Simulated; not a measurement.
# Bands by layer and vacuum level of bilayer T-TaS2

Wanted: the bands by layer, the work function or ionisation potential, and valence spectra of bilayer T-TaS2. The plain 1×1 cell leaves out the charge-density wave that the real sheet forms.

Main program and level: unnamed code; DFT, PBEsol, plane-wave PAW, default files, scalar-relativistic, in the first sound run; inputs show where later runs differ.

## (1) The starting structure

The cell holds 6 atoms: 4 S and 2 Ta. Cell: a = 3.350 Å, b = 3.350 Å, c = 23.790 Å, α = 90.0°, β = 90.0°, γ = 120.0°. It derives from TaS2. How the cell was made: sheets cut from a layered crystal; 2 sheets. Regions: L1, 1 atom (1 S); L2, 1 atom (1 Ta); L3, 1 atom (1 S); rest, 3 atoms (2 S and 1 Ta). Vacuum lies along c.

## (2) Relaxation

The cut or typed positions aren't at rest, and spectra shift with geometry, so the relaxation comes first. A dispersion term is on, which sets the spacing of the sheets.

File input.yaml:

```yaml
crystal:
  lattice:
    - [3.35, 0.0, 0.0]
    - [-1.675, 2.901185103, 0.0]
    - [0.0, 0.0, 23.79]
  atoms:
    - { symbol: S, position: [0.333333333, 0.666666667, 0.684741488] }
    - { symbol: Ta, position: [0.0, 0.0, 0.623160992] }
    - { symbol: S, position: [0.666666667, 0.333333333, 0.561580496] }
    - { symbol: S, position: [0.333333333, 0.666666667, 0.438419504] }
    - { symbol: Ta, position: [0.0, 0.0, 0.376839008] }
    - { symbol: S, position: [0.666666667, 0.333333333, 0.315258512] }
kpoints:
  mp_grid: { grid: [6, 6, 1] }
scf:
  occupations: { method: fermi_dirac, width: 0.02 }
  n_extra_bands: 8
hamiltonian:
  xc: pbesol
  pseudopotentials: { kind: paw }
  dispersion: d3bj
output:
  forces: true
  write_potential: true
  volumetric_format: []
relax:
  f_tol: 0.03
  max_steps: 45
```

Command:

```sh
$ dft run input.yaml --threads 4 --pin off --max-ram 10240MiB --backend cpu --events-out ev --progress --plain --runs-dir out
```

Numbers of over 12 decimals in the logs are rounded to 6 here.

Log:

```text
scf.n_extra_bands = 8 over 25 filled bands (N_el = 50.0): the run solves 33 bands
Engine: dft, aarch64-unknown-linux-gnu
Pseudopotentials: kind: paw
Pseudopotential: S, paw, valence charge 6, recommended cutoff 420 eV (normal), S.paw
Pseudopotential: Ta, paw, valence charge 13, recommended cutoff 420 eV (normal), Ta.paw
Functional definition: PBEsol
  exchange = pbesol_x
  correlation = pbesol_c
Crystal: 6 atoms, lattice volume = 231.214 Å³
Basis set: ecut = 420 eV, 4567 PW (Γ), exchange–correlation on 48×48×320 points (8 copies of the dense FFT grid, shifted against one another)
Bands: 33, of which v1, the nominal top of the filled ones, is band 25 counted from 1 (24 counted from 0)
Symmetry: 12 space group operations
Space group: P-3m1 (ITA 164), of the structure as read, at distance tolerance 6.1e-5 Å
k-points: 7 of 36
Non-local potential: S, projectors of the file, l = 0: 2, l = 1: 2, l = 2: 2
Non-local potential: Ta, projectors of the file, l = 0: 3, l = 1: 2, l = 2: 2, l = 3: 1
PAW form: soft (Blöchl's): semilocal exchange-correlation on the pseudo side does not see the compensation charge
PAW frozen core: S, regenerated for the run's functional, and the local potential with it (the file was generated under x = pbe(κ = 0.804, μ = 0.219515), c = pbe(β = 0.066725))
PAW frozen core: Ta, regenerated for the run's functional, and the local potential with it (the file was generated under x = pbe(κ = 0.804, μ = 0.219515), c = pbe(β = 0.066725))
PAW one-centre angular grid: S, 110 points (default); XC on 64 Gauss nodes
PAW one-centre angular grid: Ta, 590 points (default); XC on 64 Gauss nodes
Initial density: superposition of atomic densities (neutral atoms: chi_scale 0, normalization atom), corrected by the library's trained network
Initial wavefunctions: pseudopotential atomic-orbital guess
Functional: x = pbesol(κ = 0.804, μ = 0.123457), c = pbesol(β = 0.046)
SCF iter   1: F=—  HF=-23160.762739 eV  |F-HF|=—  |Δ(HF+E_count)|=         —  Δρ=5.89e-3  dr2=1.70e-1  ethr=1.77e-3  ⟨swp⟩=9.1  Hψ=1281  notcnv=0
preconditioner: auto → LDOS  [insulator: Δε(μ)=0.128 eV  Ē_g=8.611 eV  σ=0.020 eV  W_gap=0.82  n_scr=16 (ndim 8)  ℏωp=14.2 eV  f_vac=0.494  D(μ)=4.84/eV (n_scr^D=14)  ε∞_Penn≈3.7  β→1.0]
SCF iter   2: F=—  HF=-23160.731005 eV  |F-HF|=—  |Δ(HF+E_count)|=   3.17e-2  Δρ=2.22e-3  dr2=1.40e-2  ethr=3.41e-4  ⟨swp⟩=2.0  Hψ=415  notcnv=0  defer=16
SCF iter   3: F=—  HF=-23160.729659 eV  |F-HF|=—  |Δ(HF+E_count)|=   1.35e-3  Δρ=1.02e-3  dr2=3.65e-3  ethr=2.79e-5  ⟨swp⟩=2.3  Hψ=369  notcnv=0  defer=16
SCF iter   4: F=—  HF=-23160.728904 eV  |F-HF|=—  |Δ(HF+E_count)|=   7.55e-4  Δρ=2.82e-4  dr2=4.35e-4  ethr=7.29e-6  ⟨swp⟩=2.0  Hψ=349  notcnv=0  defer=16
iter 5 did not close the SCF: its close was put off for the readings that it lacked (scf_convergence_deferred on its scf_iter line)
SCF iter   5: F=-23160.728838 eV  HF=-23160.728842 eV  |F-HF|=3.73e-6  |Δ(HF+E_count)|=   6.24e-5  Δρ=6.75e-5  dr2=1.63e-5  ethr=8.70e-7  ⟨swp⟩=2.1  Hψ=330  notcnv=0  defer=16
SCF iter   6: F=-23160.728845 eV  HF=-23160.728846 eV  |F-HF|=1.22e-6  |Δ(HF+E_count)|=   4.60e-6  Δρ=1.53e-5  dr2=2.09e-6  ethr=3.26e-8  ⟨swp⟩=10.9  Hψ=2128  notcnv=0
SCF 1 converged in 6 iterations: F = -23160.728845 eV  dr2 = 2.09e-6
  greatest PAW one-centre occupation: 1.000 electrons in one spin orbital (limit 2), on the Ta atom at site 4 (counted from 0), in its partial waves of l = 0
relax step   1: F+E_penalty+E_count = -23160.72884514 eV  Δ(F+E_penalty+E_count) = +0.000e0 eV  max|allowed force component| = 8.446e-1 eV/Å  Δτ_max = 0.0000 Å  (6 SCF iters, dr2 threshold 2.25e-5 eV, accepted)
Initial density: handed on by an earlier stage of this run
Initial wavefunctions: those handed on with the density
iter 1 solved again at ethr=5.60e-4 eV; its pass at ethr=3.10e-3 eV (dr2=2.80e-1 eV) is discarded
SCF iter   1: F=—  HF=-23160.897936 eV  |F-HF|=—  |Δ(HF+E_count)|=         —  Δρ=9.43e-3  dr2=2.64e-1  ethr=5.60e-4  ⟨swp⟩=1.3  Hψ=1116  notcnv=0  defer=11
preconditioner: auto → LDOS  [insulator: Δε(μ)=0.181 eV  Ē_g=8.538 eV  σ=0.020 eV  W_gap=0.65  n_scr=16 (ndim 8)  ℏωp=14.2 eV  f_vac=0.501  D(μ)=11.10/eV (n_scr^D=112)  ε∞_Penn≈3.8  β→1.0]
SCF iter   2: F=—  HF=-23160.855023 eV  |F-HF|=—  |Δ(HF+E_count)|=   4.29e-2  Δρ=3.16e-3  dr2=6.24e-2  ethr=5.27e-4  ⟨swp⟩=2.1  Hψ=346  notcnv=0  defer=11
SCF iter   3: F=—  HF=-23160.851131 eV  |F-HF|=—  |Δ(HF+E_count)|=   3.89e-3  Δρ=1.96e-3  dr2=3.19e-2  ethr=1.25e-4  ⟨swp⟩=2.6  Hψ=378  notcnv=0  defer=16
SCF iter   4: F=—  HF=-23160.847410 eV  |F-HF|=—  |Δ(HF+E_count)|=   3.72e-3  Δρ=1.03e-3  dr2=8.42e-3  ethr=6.39e-5  ⟨swp⟩=2.1  Hψ=342  notcnv=0  defer=16
SCF iter   5: F=—  HF=-23160.845898 eV  |F-HF|=—  |Δ(HF+E_count)|=   1.51e-3  Δρ=2.74e-4  dr2=4.59e-4  ethr=1.68e-5  ⟨swp⟩=2.0  Hψ=339  notcnv=0  defer=16
SCF iter   6: F=—  HF=-23160.845954 eV  |F-HF|=—  |Δ(HF+E_count)|=   5.69e-5  Δρ=9.43e-5  dr2=6.95e-5  ethr=9.19e-7  ⟨swp⟩=2.0  Hψ=325  notcnv=0  defer=16
SCF iter   7: F=-23160.845934 eV  HF=-23160.845959 eV  |F-HF|=2.48e-5  |Δ(HF+E_count)|=   4.70e-6  Δρ=3.62e-5  dr2=2.76e-5  ethr=8.92e-8  ⟨swp⟩=13.0  Hψ=2153  notcnv=0
SCF 2 converged in 7 iterations: F = -23160.845934 eV  dr2 = 2.76e-5
  Residual-converged pass: ⟨swp⟩=1.0  Hψ=259  notcnv=0  max |occ|·‖R‖ = 6.7e-9 eV (tolerance 1.0e-8 eV)  dr2=2.76e-5  dr2_onsite=5.80e-8  max |Δocc| = 9.7e-11
relax step   2: F+E_penalty+E_count = -23160.84593426 eV  Δ(F+E_penalty+E_count) = -1.171e-1 eV  max|allowed force component| = 2.966e-1 eV/Å  Δτ_max = 0.1925 Å  (7 SCF iters, dr2 threshold 4.46e-5 eV, accepted)
SCF iter   1: F=—  HF=-23160.881190 eV  |F-HF|=—  |Δ(HF+E_count)|=         —  Δρ=6.57e-3  dr2=1.08e-1  ethr=2.72e-3  ⟨swp⟩=5.1  Hψ=684  notcnv=0  defer=16
preconditioner: auto → LDOS  [metal: Δε(μ)=0.052 eV  Ē_g=8.554 eV  σ=0.020 eV  W_gap=0.46  n_scr=16 (ndim 8)  ℏωp=14.2 eV  f_vac=0.511  D(μ)=10.15/eV (n_scr^D=98)  β→1.0]
SCF iter   2: F=—  HF=-23160.859895 eV  |F-HF|=—  |Δ(HF+E_count)|=   2.13e-2  Δρ=1.83e-3  dr2=1.98e-2  ethr=2.15e-4  ⟨swp⟩=3.0  Hψ=514  notcnv=0  defer=16
SCF iter   3: F=—  HF=-23160.857739 eV  |F-HF|=—  |Δ(HF+E_count)|=   2.16e-3  Δρ=1.05e-3  dr2=1.06e-2  ethr=3.96e-5  ⟨swp⟩=3.1  Hψ=446  notcnv=0  defer=16
SCF iter   4: F=—  HF=-23160.856703 eV  |F-HF|=—  |Δ(HF+E_count)|=   1.04e-3  Δρ=4.96e-4  dr2=4.30e-3  ethr=2.11e-5  ⟨swp⟩=2.1  Hψ=311  notcnv=0  defer=16
SCF iter   5: F=—  HF=-23160.856145 eV  |F-HF|=—  |Δ(HF+E_count)|=   5.58e-4  Δρ=1.91e-4  dr2=5.14e-4  ethr=8.60e-6  ⟨swp⟩=1.7  Hψ=233  notcnv=0  defer=16
SCF iter   6: F=—  HF=-23160.856117 eV  |F-HF|=—  |Δ(HF+E_count)|=   2.80e-5  Δρ=5.31e-5  dr2=1.03e-5  ethr=1.03e-6  ⟨swp⟩=2.1  Hψ=308  notcnv=0  defer=16
SCF iter   7: F=-23160.856121 eV  HF=-23160.856122 eV  |F-HF|=1.44e-6  |Δ(HF+E_count)|=   5.01e-6  Δρ=1.58e-5  dr2=2.68e-6  ethr=1.10e-8  ⟨swp⟩=12.9  Hψ=2025  notcnv=0
SCF 3 converged in 7 iterations: F = -23160.856121 eV  dr2 = 2.68e-6
relax step   3: F+E_penalty+E_count = -23160.85612059 eV  Δ(F+E_penalty+E_count) = -1.019e-2 eV  max|allowed force component| = 5.132e-2 eV/Å  Δτ_max = 0.1184 Å  (7 SCF iters, dr2 threshold 5.50e-6 eV, accepted)
SCF iter   1: F=—  HF=-23160.864989 eV  |F-HF|=—  |Δ(HF+E_count)|=         —  Δρ=2.79e-3  dr2=1.79e-2  ethr=3.76e-4  ⟨swp⟩=4.1  Hψ=589  notcnv=0  defer=16
preconditioner: auto → LDOS  [insulator: Δε(μ)=0.085 eV  Ē_g=8.556 eV  σ=0.020 eV  W_gap=0.57  n_scr=16 (ndim 8)  ℏωp=14.2 eV  f_vac=0.504  D(μ)=10.78/eV (n_scr^D=110)  ε∞_Penn≈3.8  β→1.0]
SCF iter   2: F=—  HF=-23160.861093 eV  |F-HF|=—  |Δ(HF+E_count)|=   3.90e-3  Δρ=7.15e-4  dr2=4.16e-3  ethr=3.57e-5  ⟨swp⟩=2.3  Hψ=446  notcnv=0  defer=16
SCF iter   3: F=—  HF=-23160.860976 eV  |F-HF|=—  |Δ(HF+E_count)|=   1.18e-4  Δρ=4.16e-4  dr2=1.85e-3  ethr=8.32e-6  ⟨swp⟩=2.1  Hψ=378  notcnv=0  defer=16
SCF iter   4: F=—  HF=-23160.860853 eV  |F-HF|=—  |Δ(HF+E_count)|=   1.23e-4  Δρ=2.02e-4  dr2=7.42e-4  ethr=3.70e-6  ⟨swp⟩=2.4  Hψ=347  notcnv=0  defer=16
SCF iter   5: F=—  HF=-23160.860747 eV  |F-HF|=—  |Δ(HF+E_count)|=   1.06e-4  Δρ=8.66e-5  dr2=5.75e-5  ethr=1.48e-6  ⟨swp⟩=2.6  Hψ=297  notcnv=0  defer=16
SCF iter   6: F=—  HF=-23160.860553 eV  |F-HF|=—  |Δ(HF+E_count)|=   1.94e-4  Δρ=2.79e-5  dr2=3.58e-6  ethr=1.15e-7  ⟨swp⟩=2.0  Hψ=285  notcnv=0  defer=16
SCF iter   7: F=—  HF=-23160.860553 eV  |F-HF|=—  |Δ(HF+E_count)|=   7.70e-7  Δρ=9.93e-6  dr2=9.31e-7  ethr=7.16e-9  ⟨swp⟩=2.0  Hψ=330  notcnv=0  defer=16
SCF iter   8: F=—  HF=-23160.860554 eV  |F-HF|=—  |Δ(HF+E_count)|=   1.75e-7  Δρ=5.32e-6  dr2=1.35e-7  ethr=1.86e-9  ⟨swp⟩=2.4  Hψ=305  notcnv=0  defer=16
SCF iter   9: F=-23160.860554 eV  HF=-23160.860554 eV  |F-HF|=2.90e-9  |Δ(HF+E_count)|=   1.53e-8  Δρ=2.44e-6  dr2=4.16e-8  ethr=2.00e-10  ⟨swp⟩=10.4  Hψ=1643  notcnv=0
SCF 4 converged in 9 iterations: F = -23160.860554 eV  dr2 = 4.16e-8
relax step   4: F+E_penalty+E_count = -23160.86055360 eV  Δ(F+E_penalty+E_count) = -4.433e-3 eV  max|allowed force component| = 7.477e-3 eV/Å  Δτ_max = 0.0438 Å  (9 SCF iters, accepted)
NSCF: frozen V_eff on 7 k-points
the band table was solved once a step of the walk had ended and its energy, with any forces and stress, was formed, with the checks that follow a solve (1352 applications of the Hamiltonian). They found nothing against the state; the energy, forces and stress were not computed again (output.eigenvalues in the input reference)
WARN: The input density's exchange-correlation potential varies sharply where the density is thin. Do not read a vacuum level from v_tot or v_xc, or from such a field of the output density. On a cell that repeats whose density bears no net charge and no dipole along the vacuum's axis use v_es (v_loc + v_h of the components); under efield.dipole_correction with no amplitude use v_es + v_field, which holds any external [...]
SCF converged after 9 iterations
Free energy (F): -23160.860554 eV
Harris-Foulkes:  -23160.860554 eV  (|F-HF|=2.90e-9)
Internal energy: -23160.848131 eV  (E = F + TS)
E sigma→0 (E₀):  -23160.854342 eV
Entropy (-TS):   -0.012423 eV (-2.070 meV/atom)
Fermi energy:    2.626747 eV
--- Per-component energies (eV) ---
  E_band       = -770.719728
  E_kinetic    = 1161.121879
  E_local      = -31755.537360  (includes V_loc(G=0)·N_el)
  E_nonlocal   = 148.625082
  E_hartree    = 15342.246875
  E_xc         = -819.838230
  E_vxc        = -758.848511  (∫ρ·V_xc dr)
  E_paw        = -18881.826938  (= ΣΔE_a)
  E_vpaw       = -250.564688  (= ΣTr[D̂ρ^β])
  E_aug_tail   = 0.000272  (compensation charges beyond the density's cutoff)
  E_ewald      = 11645.559170
  E_disp       = -1.873970  (pairwise vdW)
  E_core_change = 0.675090  (= ΣΔE_core)
  E_smearing   = -0.012423  (= −TS)
  E_closure    = 0.000000  (closes the sum)
  Σ components = -23160.860554   (vs F -23160.860554, Δ=0.00e0)
--- Forces (eV/Å), atoms counted from 1 ---
  atom   1  S      0.00000000     0.00000000     0.00747697
  atom   2  Ta     0.00000000     0.00000000    -0.00525736
  atom   3  S     -0.00000000    -0.00000000     0.00620496
  atom   4  S     -0.00000000     0.00000000    -0.00620496
  atom   5  Ta     0.00000000    -0.00000000     0.00525736
  atom   6  S     -0.00000000    -0.00000000    -0.00747697
  max |Σ_I F_I| component: 4.70e-18 eV/Å
--- Band table (eV; the first three rows and the last of 7) ---
  k-point 0: bands = [... 21 lower, 1.7695, 1.9580, 1.9580, 2.7000, 2.7000, 2.7364, 2.7364, 2.9257, ... 4 higher]
  k-point 1: bands = [... 21 lower, 0.7980, 1.0067, 1.0954, 2.4620, 2.5945, 3.7083, 3.7621, 3.8172, ... 4 higher]
  k-point 2: bands = [... 21 lower, 0.4063, 0.5022, 0.6770, 1.6754, 1.9248, 4.5975, 4.6209, 4.7184, ... 4 higher]
  k-point 6: bands = [... 21 lower, -0.8687, -0.8687, -0.5562, 3.9614, 4.0204, 4.0489, 4.0489, 4.5689, ... 4 higher]
--- Relaxed structure (4 steps of the walk, 4 accepted, 0 SCFs on fresh bases) ---
  F+E_penalty+E_count = -23160.86055360 eV   max|allowed force component| = 7.477e-3 eV/Å
  atoms:
    - { symbol: S, position: [0.333333, 0.666667, 0.679534] }
    - { symbol: Ta, position: [0, 0, 0.615759] }
    - { symbol: S, position: [0.666667, 0.333333, 0.552056] }
    - { symbol: S, position: [0.333333, 0.666667, 0.447944] }
    - { symbol: Ta, position: [0, 0, 0.384241] }
    - { symbol: S, position: [0.666667, 0.333333, 0.320466] }
```

Elapsed: 3.6 s, on 4 threads of Arm Neoverse V2, shared host; peak memory 0.57 GiB; 13 s of CPU time.

The steps of the relaxation:

| step | energy less that of the first step (eV) | largest force component (eV/Å) |
| --- | --- | --- |
| 1 | 0.0000 | 0.8446 |
| 2 | -0.1171 | 0.2966 |
| 3 | -0.1273 | 0.0513 |
| 4 | -0.1317 | 0.0075 |

Forces are held to the 12 operations that the run works with; a distortion that breaks them can't arise in this run.

The atoms that moved most (Å):

| atom | dx | dy | dz | length |
| --- | --- | --- | --- | --- |
| S4 | 0.000 | 0.000 | 0.227 | 0.227 |
| S3 | 0.000 | 0.000 | -0.227 | 0.227 |
| Ta5 | 0.000 | 0.000 | 0.176 | 0.176 |
| Ta2 | 0.000 | 0.000 | -0.176 | 0.176 |
| S1 | 0.000 | 0.000 | -0.124 | 0.124 |
| S6 | 0.000 | 0.000 | 0.124 | 0.124 |

The relaxed structure:

```xyz
6
Lattice="3.3500 0.0000 0.0000 -1.6750 2.9012 0.0000 0.0000 0.0000 23.7900" Properties=species:S:1:pos:R:3
S     0.0000    1.9341   16.1661
Ta    0.0000    0.0000   14.6489
S     1.6750    0.9671   13.1334
S     0.0000    1.9341   10.6566
Ta    0.0000    0.0000    9.1411
S     1.6750    0.9671    7.6239
```

This step gave:

```
free energy               : -23160.8606 eV
energy at zero smearing   : -23160.8543 eV
smearing term TS          : 0.01242 eV
Fermi energy              : 2.627 eV
symmetry operations       : 12
work function, upper face : 5.121 eV
work function, lower face : 5.121 eV
```

The relaxation ends 22 meV an atom lower, with a largest force component of 0.0075 eV/Å.

## (3) Layer-resolved bands, DOS and potential

This is the main run. States are solved along the surface zone's path and weighed by where they lie along the normal, since photoemission sees the top layers.

File input.yaml:

```yaml
crystal:
  lattice:
    - [3.3500000002, 0.0, 0.0]
    - [-1.6750000001, 2.9011851028, 0.0]
    - [0.0, 0.0, 23.79]
  atoms:
    - { symbol: S, position: [0.3333333333, 0.6666666667, 0.6795338687] }
    - { symbol: Ta, position: [0.0, 0.0, 0.6157588361] }
    - { symbol: S, position: [0.6666666667, 0.3333333333, 0.5520556623] }
    - { symbol: S, position: [0.3333333333, 0.6666666667, 0.4479443377] }
    - { symbol: Ta, position: [0.0, 0.0, 0.3842411639] }
    - { symbol: S, position: [0.6666666667, 0.3333333333, 0.3204661313] }
kpoints:
  mp_grid: { grid: [12, 12, 1] }
scf:
  occupations: { method: fermi_dirac, width: 0.02 }
  n_extra_bands: 8
hamiltonian:
  xc: pbesol
  pseudopotentials: { kind: paw }
output:
  forces: true
  write_potential: true
  volumetric_format: []
  efg: { contact_densities: true }
  dos:
    projected: true
    de: 0.05
    e_range: [-30, 12]
    method: { smearing: { sigma: 0.12, scheme: gaussian } }
  eigenstates:
    kpoints:
      - [0.33333333, 0.33333333, 0.0]
      - [0.31666667, 0.31666667, 0.0]
      - [0.3, 0.3, 0.0]
      - [0.28333333, 0.28333333, 0.0]
      - [0.26666667, 0.26666667, 0.0]
      - [0.25, 0.25, 0.0]
      # [... 40 more points ...]
      - [0.36666667, 0.26666667, 0.0]
      - [0.35, 0.3, 0.0]
    e_range: [-8.0, 6.0]
    unfold:
      supercell_matrix: [[1, 0, 0], [0, 1, 0], [0, 0, 1]]
      layers:
        axis: 3
        edges: [0.152329, 0.416092, 0.416192, 0.583807, 0.583907, 0.847671]
```

Log:

```text
[...]
Ta: output.efg is read without spin–orbit coupling, which moves field gradients at and beside such atoms by some per cent and up to a factor of two; PAW files take it under magnetization.noncollinear and magnetization.spin_orbit
[...]
Crystal: 6 atoms, lattice volume = 231.214 Å³
Basis set: ecut = 420 eV, 4567 PW (Γ), exchange–correlation on 48×48×320 points (8 copies of the dense FFT grid, shifted against one another)
Bands: 33, of which v1, the nominal top of the filled ones, is band 25 counted from 1 (24 counted from 0)
Symmetry: 12 space group operations
[...]
k-points: 19 of 144
[...]
SCF iter   1: F=—  HF=-23159.057735 eV  |F-HF|=—  |Δ(HF+E_count)|=         —  Δρ=4.65e-3  dr2=1.04e-1  ethr=1.77e-3  ⟨swp⟩=8.7  Hψ=3424  notcnv=0  defer=1
[...]
SCF iter   6: F=-23159.039601 eV  HF=-23159.039601 eV  |F-HF|=1.01e-7  |Δ(HF+E_count)|=   1.27e-6  Δρ=5.38e-6  dr2=7.62e-8  ethr=2.00e-10  ⟨swp⟩=17.1  Hψ=6210  notcnv=0
SCF 1 converged in 6 iterations: F = -23159.039601 eV  dr2 = 7.62e-8
[...]
NSCF: frozen V_eff on 48 k-points
[...]
SCF converged after 6 iterations
Free energy (F): -23159.039601 eV
[...]
Internal energy: -23159.034835 eV  (E = F + TS)
E sigma→0 (E₀):  -23159.037218 eV
Entropy (-TS):   -0.004766 eV (-0.794 meV/atom)
Fermi energy:    2.589050 eV
[...]
--- Forces (eV/Å), atoms counted from 1 ---
  atom   1  S      0.00000000     0.00000000     0.16396065
  atom   2  Ta     0.00000000     0.00000000     0.01960264
  atom   3  S      0.00000000    -0.00000000     0.07642017
  atom   4  S     -0.00000000     0.00000000    -0.07642017
  atom   5  Ta    -0.00000000    -0.00000000    -0.01960264
  atom   6  S     -0.00000000    -0.00000000    -0.16396065
  max |Σ_I F_I| component: 3.47e-18 eV/Å
--- PAW observables at the nuclei: V_zz in 10²¹ V/m², potentials from the cell's mean, atoms counted from 1 ---
  atom   1  S  V_zz =    -1.926261   η = 0.0000   by run symmetry: allowed
            electrostatic potential = -1628.422456 V   contact ρ = 19702.477658 e/Å³
  atom   2  Ta V_zz =   -17.742538   η = 0.0000   by run symmetry: allowed
            electrostatic potential = -14479.098862 V   contact ρ = 8144162.380983 e/Å³
  atom   3  S  V_zz =    -0.473718   η = 0.0000   by run symmetry: allowed
            electrostatic potential = -1628.270122 V   contact ρ = 19702.957164 e/Å³
  atom   4  S  V_zz =    -0.473718   η = 0.0000   by run symmetry: allowed
            electrostatic potential = -1628.270122 V   contact ρ = 19702.957164 e/Å³
  atom   5  Ta V_zz =   -17.742538   η = 0.0000   by run symmetry: allowed
            electrostatic potential = -14479.098862 V   contact ρ = 8144162.380983 e/Å³
  atom   6  S  V_zz =    -1.926261   η = 0.0000   by run symmetry: allowed
            electrostatic potential = -1628.422456 V   contact ρ = 19702.477658 e/Å³
--- Band table (eV; the first three rows and the last of 19) ---
  k-point 0: bands = [... 21 lower, 1.7547, 1.9430, 1.9430, 2.6810, 2.6810, 2.7173, 2.7173, 2.9103, ... 4 higher]
  k-point 1: bands = [... 21 lower, 1.1303, 1.3288, 1.5230, 2.7273, 2.7925, 3.1310, 3.1725, 3.2432, ... 4 higher]
  k-point 2: bands = [... 21 lower, 0.7820, 0.9906, 1.0865, 2.4449, 2.5773, 3.6929, 3.7447, 3.7998, ... 4 higher]
  k-point 18: bands = [... 21 lower, -0.8779, -0.8779, -0.5714, 3.9432, 4.0017, 4.0336, 4.0336, 4.5539, ... 4 higher]
```

The job ended after 7.3 s (4 threads; peak memory 0.67 GiB; 26 s of CPU time).

Numbers from this step:

```yaml
free_energy: -23159.0396 eV
energy_at_zero_smearing: -23159.0372 eV
smearing_term_ts: 0.004766 eV
fermi_energy: 2.589 eV
zero_of_energy: Fermi level
share_of_occupied_states_in_no_projected_shell: 0.0114 of the occupied states in the window
dos_at_the_fermi_level: 3.119 states/eV/cell
work_function_upper_face: 5.170 eV
work_function_lower_face: 5.170 eV
```

[end of part 1 of 3]

[Logs are printed without paths, hosts, clocks, repeated set-up lines and the standing remarks that a program may print on its own settings, such as how far it seeks lower states.]

[Hosts, paths, dates, database ids (printed as entryN), source tags and the programs' standing remarks are cut or masked in the printed files.]

[Maps of the electrostatic potential energy from the program leave out the sawtooth potential of an applied field or a dipole correction, so their vacuum need not be flat; work functions include it.]
